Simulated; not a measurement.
# Bands by layer and vacuum level of the (001) face of NaBi (6-atom slab), part 3 of 5

Aim: the bands that angle-resolved photoemission would see on the (001) face of NaBi (6-atom slab), and the vacuum level.

DFT, PBEsol, plane-wave PAW, default files, scalar-relativistic (the session's first sound run).

So far, work function, upper face (eV): step 3 (relaxation) 4.75.

## 4. Layer-resolved bands, DOS and potential (continued)

Window up to 3.3 eV. Shell moments, by row:

| element | shell | occupied states an atom | centre of occupied part (eV) | rms width of occupied part (eV) | centre up to the window's top (eV) | rms width up to the window's top (eV) |
| --- | --- | --- | --- | --- | --- | --- |
| Bi | 6s | 1.906 | -9.795 | 2.255 | -9.381 | 3.068 |
| Bi | 6p | 3.546 | -2.219 | 2.135 | -0.9997 | 2.556 |
| Bi | 5d | 9.998 | -22.39 | 0.3631 | -22.38 | 0.4726 |
| Na | 3s | 0.4723 | -3.896 | 4.087 | -0.169 | 3.873 |
| Na | 2p | 5.991 | -24.39 | 0.4215 | -24.39 | 0.4215 |
| Na | 3p* | 0.08402 | -1.94 | 3.259 | 2.013 | 1.911 |

Broadened DOS, unweighted empty DOS against E, zero at the Fermi level; read off at these points:

E (eV), broadened DOS, unweighted empty DOS (states/eV/cell) and a bar:
```
    -0.93       0.00 
    -0.82       0.00 
    -0.72       0.00 
    -0.62       0.00 
    -0.53       0.02 
    -0.42       0.06 #
    -0.33       0.18 ##
    -0.23       0.41 ###
    -0.12       0.79 #######
    -0.03       1.30 ###########
     0.07       1.85 ################
     0.17       2.31 ####################
     0.28       2.57 ######################
     0.38       2.64 ######################
     0.47       2.57 ######################
     0.57       2.47 #####################
     0.68       2.39 ####################
     0.78       2.33 ####################
     0.88       2.25 ###################
     0.97       2.14 ##################
     1.07       2.06 ##################
     1.18       2.04 #################
     1.27       2.08 ##################
     1.38       2.13 ##################
     1.48       2.13 ##################
     1.57       2.11 ##################
     1.68       2.16 ##################
     1.77       2.31 ####################
     1.88       2.55 ######################
     1.98       2.80 ########################
     2.08       2.98 #########################
     2.17       3.08 ##########################
     2.27       3.12 ###########################
     2.38       3.17 ###########################
     2.48       3.25 ############################
     2.58       3.38 #############################
     2.67       3.53 ##############################
```

Recipe: projected DOS times atomic cross section and asymmetry factor (linear light, 10° from the polarisation), occupied states only, Fermi edge at 20 K, a Lorentzian width of 0.05 eV growing by 0.05 eV per eV of binding energy, and a resolution of 0.3 eV. Each atom is damped by exp[−depth/(λ cos θ)], θ = 45° from the normal, λ from the universal curve. Curves are cut 10 eV under the photon energy, above any shell that the free atom's threshold puts out of reach, or at the lower edge of the window: 11.2 eV at 21.2 eV, 26.9 eV at 40.8 eV, 26.9 eV at 100 eV, 26.9 eV at 1486.7 eV and 26.9 eV at 5950 eV. A star in tables and legends marks shells that hold the states left over by the projection (0.4 % of the filled ones), a stand-in for orbitals that the files don't project on. Matrix elements of the solid and inelastic losses aren't modelled, nor non-dipole terms, which matter above 3 keV.

Share of each shell in the spectrum's area (%), by photon energy:

| shell | 21.2 eV | 40.8 eV | 100 eV | 1486.7 eV | 5950 eV |
| --- | --- | --- | --- | --- | --- |
| Bi 6s | 9.8 | 0.0 | 0.3 | 2.9 | 6.2 |
| Bi 6p | 89.7 | 6.1 | 0.6 | 3.2 | 6.7 |
| Bi 5d | 0.0 | 89.1 | 63.9 | 89.9 | 86.6 |
| Na 2p | 0.0 | 4.7 | 35.0 | 3.8 | 0.4 |

Cross sections used, in Mb an electron:

| shell | 21.2 eV | 40.8 eV | 100 eV | 1486.7 eV | 5950 eV |
| --- | --- | --- | --- | --- | --- |
| Bi 6s | 0.44 | 0.037 | 0.016 | 5.5e-4 | 5.3e-5 |
| Bi 6p | 1.4 | 0.22 | 0.019 | 3.6e-4 | 3.2e-5 |
| Bi 5d | - | 2.4 | 0.42 | 0.0041 | 1.8e-4 |
| Na 2p | - | 0.74 | 0.79 | 4.4e-4 | 2.9e-6 |

Regions along c: top from 16.5 to 24.2 Å, middle from 12.3 to 15.9 Å, bottom from 4.0 to 11.7 Å.

States with weight above 0.08 nearest the zero at M of the zone, within the window kept, -4.3 to 3.2 eV (levels that the program groups as degenerate share a row):

| E (eV) | weight, total | weight, top | weight, middle | weight, bottom |
| --- | --- | --- | --- | --- |
| -2.56 | 2.00 | 0.02 | 0.34 | 1.51 |
| -2.42 | 2.00 | 0.11 | 1.27 | 0.37 |
| -1.91 | 2.00 | 1.97 | 0.02 | 0.00 |
| 0.05 | 1.00 | 0.14 | 0.32 | 0.36 |
| 0.75 | 1.00 | 0.35 | 0.15 | 0.38 |
| 1.59 | 1.00 | 0.71 | 0.16 | 0.06 |
| 2.47 | 1.00 | 0.04 | 0.28 | 0.58 |
| 2.78 | 1.00 | 0.11 | 0.44 | 0.33 |

States with weight above 0.08 nearest the zero at Γ of the zone, within the window kept, -4.3 to 3.2 eV (levels that the program groups as degenerate share a row):

| E (eV) | weight, total | weight, top | weight, middle | weight, bottom |
| --- | --- | --- | --- | --- |
| -3.96 | 1.00 | 0.13 | 0.32 | 0.39 |
| -3.18 | 1.00 | 0.38 | 0.16 | 0.37 |
| -2.04 | 1.00 | 0.68 | 0.17 | 0.09 |
| -0.76 | 1.00 | 0.05 | 0.07 | 0.81 |
| 1.48 | 1.00 | 0.29 | 0.27 | 0.36 |
| 2.50 | 1.00 | 0.25 | 0.07 | 0.37 |
| 2.94 | 2.00 | 0.02 | 0.27 | 1.59 |
| 3.06 | 2.00 | 0.10 | 1.34 | 0.29 |

States with weight above 0.08 nearest the zero at X of the zone, within the window kept, -4.3 to 3.2 eV (levels that the program groups as degenerate share a row):

| E (eV) | weight, total | weight, top | weight, middle | weight, bottom |
| --- | --- | --- | --- | --- |
| -4.29 | 1.00 | 0.02 | 0.25 | 0.65 |
| -4.09 | 1.00 | 0.07 | 0.54 | 0.28 |
| -3.52 | 1.00 | 0.97 | 0.03 | 0.00 |
| -1.84 | 1.00 | 0.13 | 0.32 | 0.38 |
| -1.15 | 1.00 | 0.35 | 0.17 | 0.36 |
| -0.21 | 1.00 | 0.74 | 0.15 | 0.05 |
| 1.38 | 1.00 | 0.05 | 0.17 | 0.68 |
| 2.02 | 1.00 | 0.02 | 0.07 | 0.85 |
| 2.14 | 1.00 | 0.36 | 0.26 | 0.31 |
| 3.21 | 1.00 | 0.39 | 0.15 | 0.37 |

The largest force component on a free atom is 0.054 eV/Å, a little over the usual target of 0.03 eV/Å. The work function differs by 0.05 eV from that of the relaxation's coarser mesh, a measure of the mesh error. At the Fermi level the DOS is 2.68 states/eV a cell, and on the broadened curves Bi 6p holds 82 % of the total there.

## 5. With spin–orbit coupling

This step: DFT, PBEsol, plane-wave PAW, default files, with spin-orbit coupling.

Spin–orbit coupling splits and shifts levels of heavy atoms, so the bands are solved again with spinors.

input.yaml reads:

```yaml
crystal:
  lattice:
    - [3.40520362, 0.0, 0.0]
    - [0.0, 3.40520362, 0.0]
    - [0.0, 0.0, 28.16784655]
  atoms:
    - { symbol: Bi, position: [1.0, 1.0, 0.715946881] }
    - { symbol: Na, position: [0.5, 0.5, 0.6289978688] }
    - { symbol: Bi, position: [1.0, 1.0, 0.5422788249] }
    - { symbol: Na, position: [0.5, 0.5, 0.456802354] }
    - { symbol: Bi, position: [1.0, 1.0, 0.370407063] }
    - { symbol: Na, position: [0.5, 0.5, 0.284011772] }
kpoints:
  mp_grid: { grid: [12, 12, 1] }
  band_path:
    path: [[0.5, 0.5, 0.0], [0.0, 0.0, 0.0], [0.5, 0.0, 0.0], [0.5, 0.5, 0.0]]
    npoints: 20
scf:
  occupations: { method: fermi_dirac, width: 0.05 }
  n_extra_bands: 16
hamiltonian:
  xc: pbesol
  pseudopotentials: { kind: paw_fr }
output:
  forces: true
  write_potential: true
  volumetric_format: []
  fatbands: true
efield:
  axis: 3
  dipole_correction: true
magnetization:
  noncollinear: true
  spin_orbit: true
```

On the command line:

```sh
dft run input.yaml --threads 4 --pin off --max-ram 8192MiB --backend cpu --events-out ev --progress --plain --runs-dir out
```

Numbers of over 12 decimals in the logs are rounded to 6 here.

Log:

```text
[...]
non-collinear run that drives no moment, with spin-orbit: no starting moment large enough to seed its density (crystal.atoms[].spin), no starting occupations that ask for one, no magnetisation constraint and no magnetic field, so the semilocal B_xc is pinned to zero
Crystal: 6 atoms, lattice volume = 326.618 Å³
Basis set: ecut = 420 eV, 6411 PW (Γ), exchange–correlation on 48×48×384 points (8 copies of the dense FFT grid, shifted against one another)
Bands: 88, of which v1, the nominal top of the filled ones, is band 72 counted from 1 (71 counted from 0)
Symmetry: 8 space group operations + 8 with time reversal
[...]
k-points: 28 of 144
Projection manifold: j_resolved (fully-relativistic pseudo-atomic orbitals)
[...]
SCF iter   1: F=—  HF=-41278.178703 eV  |F-HF|=—  |Δ(HF+E_count)|=         —  Δρ=1.00e-2  dr2=5.63e0  dr2_m=0.00e0 (ungated)  ethr=3.10e-3  |M|=0.00e0 ∫|m|=0.00e0 μB  |m|>n=0.0e0 m-floor=0.0e0 τ_xc=0.0e0  β_m=1.00  p=0.000 e·Å  D=9.57e-8 V/Å  ΔV_dip=-0.00 eV  dr2_dipole=2.82e0  V_vac-E_F(+/−)=5.44/5.44 eV  ⟨swp⟩=11.9  Hψ=13889  notcnv=0  defer=35
[...]
spin=Noncollinear: LDOS preconditioning applied to the charge; magnetization (m_x, m_y, m_z) channels mix plain (no charge-response kernel on spin).
SCF iter   2: F=—  HF=-41288.666186 eV  |F-HF|=—  |Δ(HF+E_count)|=    1.05e1  Δρ=3.52e-2  dr2=4.66e2  dr2_m=0.00e0 (ungated)  ethr=3.10e-3  |M|=0.00e0 ∫|m|=0.00e0 μB  |m|>n=0.0e0 m-floor=0.0e0 τ_xc=0.0e0  β_m=0.21  p=-0.657 e·Å  D=-3.64e-1 V/Å  ΔV_dip=10.25 eV  dr2_dipole=5.54e2  V_vac-E_F(+/−)=6.47/-3.78 eV  ⟨swp⟩=14.7  Hψ=15770  notcnv=0  defer=218  recentre
[...]
SCF iter  14: F=-41277.506640 eV  HF=-41277.506640 eV  |F-HF|=2.49e-8  |Δ(HF+E_count)|=   2.76e-8  Δρ=1.06e-6  dr2=2.16e-8  dr2_m=0.00e0 (ungated)  ethr=1.39e-10  |M|=0.00e0 ∫|m|=0.00e0 μB  |m|>n=0.0e0 m-floor=0.0e0 τ_xc=0.0e0  p=-0.108 e·Å  D=-5.96e-2 V/Å  ΔV_dip=1.68 eV  dr2_dipole=2.31e-8  V_vac-E_F(+/−)=4.67/3.00 eV  ⟨swp⟩=23.6  Hψ=24665  notcnv=0
[...]
SCF 1 converged in 14 iterations: F = -41277.506640 eV  dr2 = 2.16e-8
[...]
SCF converged after 14 iterations
Magnetization: |M| = 0.0000 μB,  M = (+0.0000, +0.0000, +0.0000) μB
Absolute magnetization: 0.0000 μB (∫|m|)
  site 0: m = (+0.0000, +0.0000, +0.0000) μB, |m| = 0.0000 μB  (R = 1.40 Å)
  site 1: m = (+0.0000, +0.0000, +0.0000) μB, |m| = 0.0000 μB  (R = 1.40 Å)
  site 2: m = (+0.0000, +0.0000, +0.0000) μB, |m| = 0.0000 μB  (R = 1.40 Å)
  site 3: m = (+0.0000, +0.0000, +0.0000) μB, |m| = 0.0000 μB  (R = 1.40 Å)
  site 4: m = (+0.0000, +0.0000, +0.0000) μB, |m| = 0.0000 μB  (R = 1.40 Å)
  site 5: m = (+0.0000, +0.0000, +0.0000) μB, |m| = 0.0000 μB  (R = 1.40 Å)
Free energy (F): -41277.506640 eV
[...]
Internal energy: -41277.477807 eV  (E = F + TS)
E sigma→0 (E₀):  -41277.492223 eV
Entropy (-TS):   -0.028834 eV (-4.806 meV/atom)
Fermi energy:    2.176008 eV
Dipole field:    D = -0.059757 V/Å  (p = -0.107861 e·Å, saw-weighted, corrected)
Work function:   Φ+ = 4.6770 eV   Φ− = 2.9936 eV
[...]
--- Forces (eV/Å), atoms counted from 1 ---
  atom   1  Bi    -0.00000000     0.00000000    -0.03281517
  atom   2  Na    -0.00000000     0.00000000     0.06440236
  atom   3  Bi     0.00000000     0.00000000    -0.05873470
  atom   4  Na     0.00000000     0.00000000     0.00228176
  atom   5  Bi    -0.00000000     0.00000000    -0.14948144
  atom   6  Na    -0.00000000     0.00000000     0.17436068
  max |Σ_I F_I| component: 1.35e-5 eV/Å
--- Band table (eV; the first three rows and the last of 28) ---
  k-point 0: bands = [... 68 lower, 3.4744, 3.4744, 4.0107, 4.0107, 4.0823, 4.0823, 4.6214, 4.6214, ... 12 higher]
  k-point 1: bands = [... 68 lower, 3.2994, 3.3622, 3.5647, 3.6041, 3.7092, 3.9206, 4.2812, 4.2815, ... 12 higher]
  k-point 2: bands = [... 68 lower, 2.1640, 2.2364, 2.2750, 2.4615, 2.6970, 2.9664, 4.0471, 4.0960, ... 12 higher]
  k-point 27: bands = [... 68 lower, 0.3160, 0.3160, 0.8601, 0.8601, 2.3340, 2.3340, 3.0093, 3.0093, ... 12 higher]
```

Run time: 4.1 min. Hardware: 4 threads of Arm Neoverse V2, shared host; peak memory 2.7 GiB.

Numbers from this step:

- free energy: -41277.5066 eV
- energy at zero smearing: -41277.4922 eV
- smearing term TS: 0.02883 eV
- Fermi energy: 2.176 eV
- work function, upper face: 4.675 eV
- work function, lower face: 2.996 eV

Electronic bands along the path, in eV, zero at the Fermi level; # counts the bands kept:

| point | #9 | #10 | #11 | #12 | #13 | #14 | #15 | #16 |
| --- | --- | --- | --- | --- | --- | --- | --- | --- |
| M | -1.86 | -1.86 | -1.32 | -1.32 | 0.16 | 0.16 | 0.83 | 0.83 |
| halfway | -0.90 | -0.78 | -0.48 | -0.40 | -0.16 | -0.13 | -0.06 | 0.15 |
| Γ | 1.30 | 1.30 | 1.83 | 1.83 | 1.91 | 1.91 | 2.44 | 2.44 |
| halfway | -1.30 | -1.22 | -0.81 | -0.49 | -0.06 | 0.14 | 2.23 | 2.25 |
| X | -1.23 | -1.23 | -0.32 | -0.32 | 1.35 | 1.35 | 1.96 | 1.96 |
| halfway | -0.71 | -0.69 | -0.13 | 0.07 | 0.42 | 0.52 | 0.64 | 0.69 |
| M | -1.86 | -1.86 | -1.32 | -1.32 | 0.16 | 0.16 | 0.83 | 0.83 |

Of the projections kept (layer 1, layer 2, layer 3, middle, remaining atoms, not projected), the largest for each band there; the rest of the weight can lie on other orbitals:

| point | #9 | #10 | #11 | #12 | #13 | #14 | #15 | #16 |
| --- | --- | --- | --- | --- | --- | --- | --- | --- |
| M | layer 3 0.63 | layer 3 0.63 | layer 1 0.97 | layer 1 0.97 | remaining atoms 0.48 | remaining atoms 0.48 | remaining atoms 0.44 | remaining atoms 0.44 |
| Γ | middle 0.24 | middle 0.24 | layer 3 0.77 | layer 3 0.77 | remaining atoms 0.74 | remaining atoms 0.74 | layer 1 0.55 | layer 1 0.55 |
| X | remaining atoms 0.41 | remaining atoms 0.41 | layer 1 0.75 | layer 1 0.75 | remaining atoms 0.57 | remaining atoms 0.57 | not projected 0.88 | not projected 0.88 |
| M | layer 3 0.63 | layer 3 0.63 | layer 1 0.97 | layer 1 0.97 | remaining atoms 0.48 | remaining atoms 0.48 | remaining atoms 0.44 | remaining atoms 0.44 |

The two runs compared:

| quantity | this run | base run | difference |
| --- | --- | --- | --- |
| work function, upper face (eV) | 4.6748 | 4.7999 | -0.125 |
| work function, lower face (eV) | 2.9957 | 2.9568 | 0.0389 |

The two runs differ clearly in the work function, upper face: 4.67 eV against 4.80 eV.

(Continued in part 4 of 5.)

[Logs are printed without paths, hosts, clocks, repeated set-up lines and the standing remarks that a program may print on its own settings, such as how far it seeks lower states.]

[Hosts, paths, dates, database ids (printed as entryN), source tags and the programs' standing remarks are cut or masked in the printed files.]

[Maps of the electrostatic potential energy from the program leave out the sawtooth potential of an applied field or a dipole correction, so their vacuum need not be flat; work functions include it.]
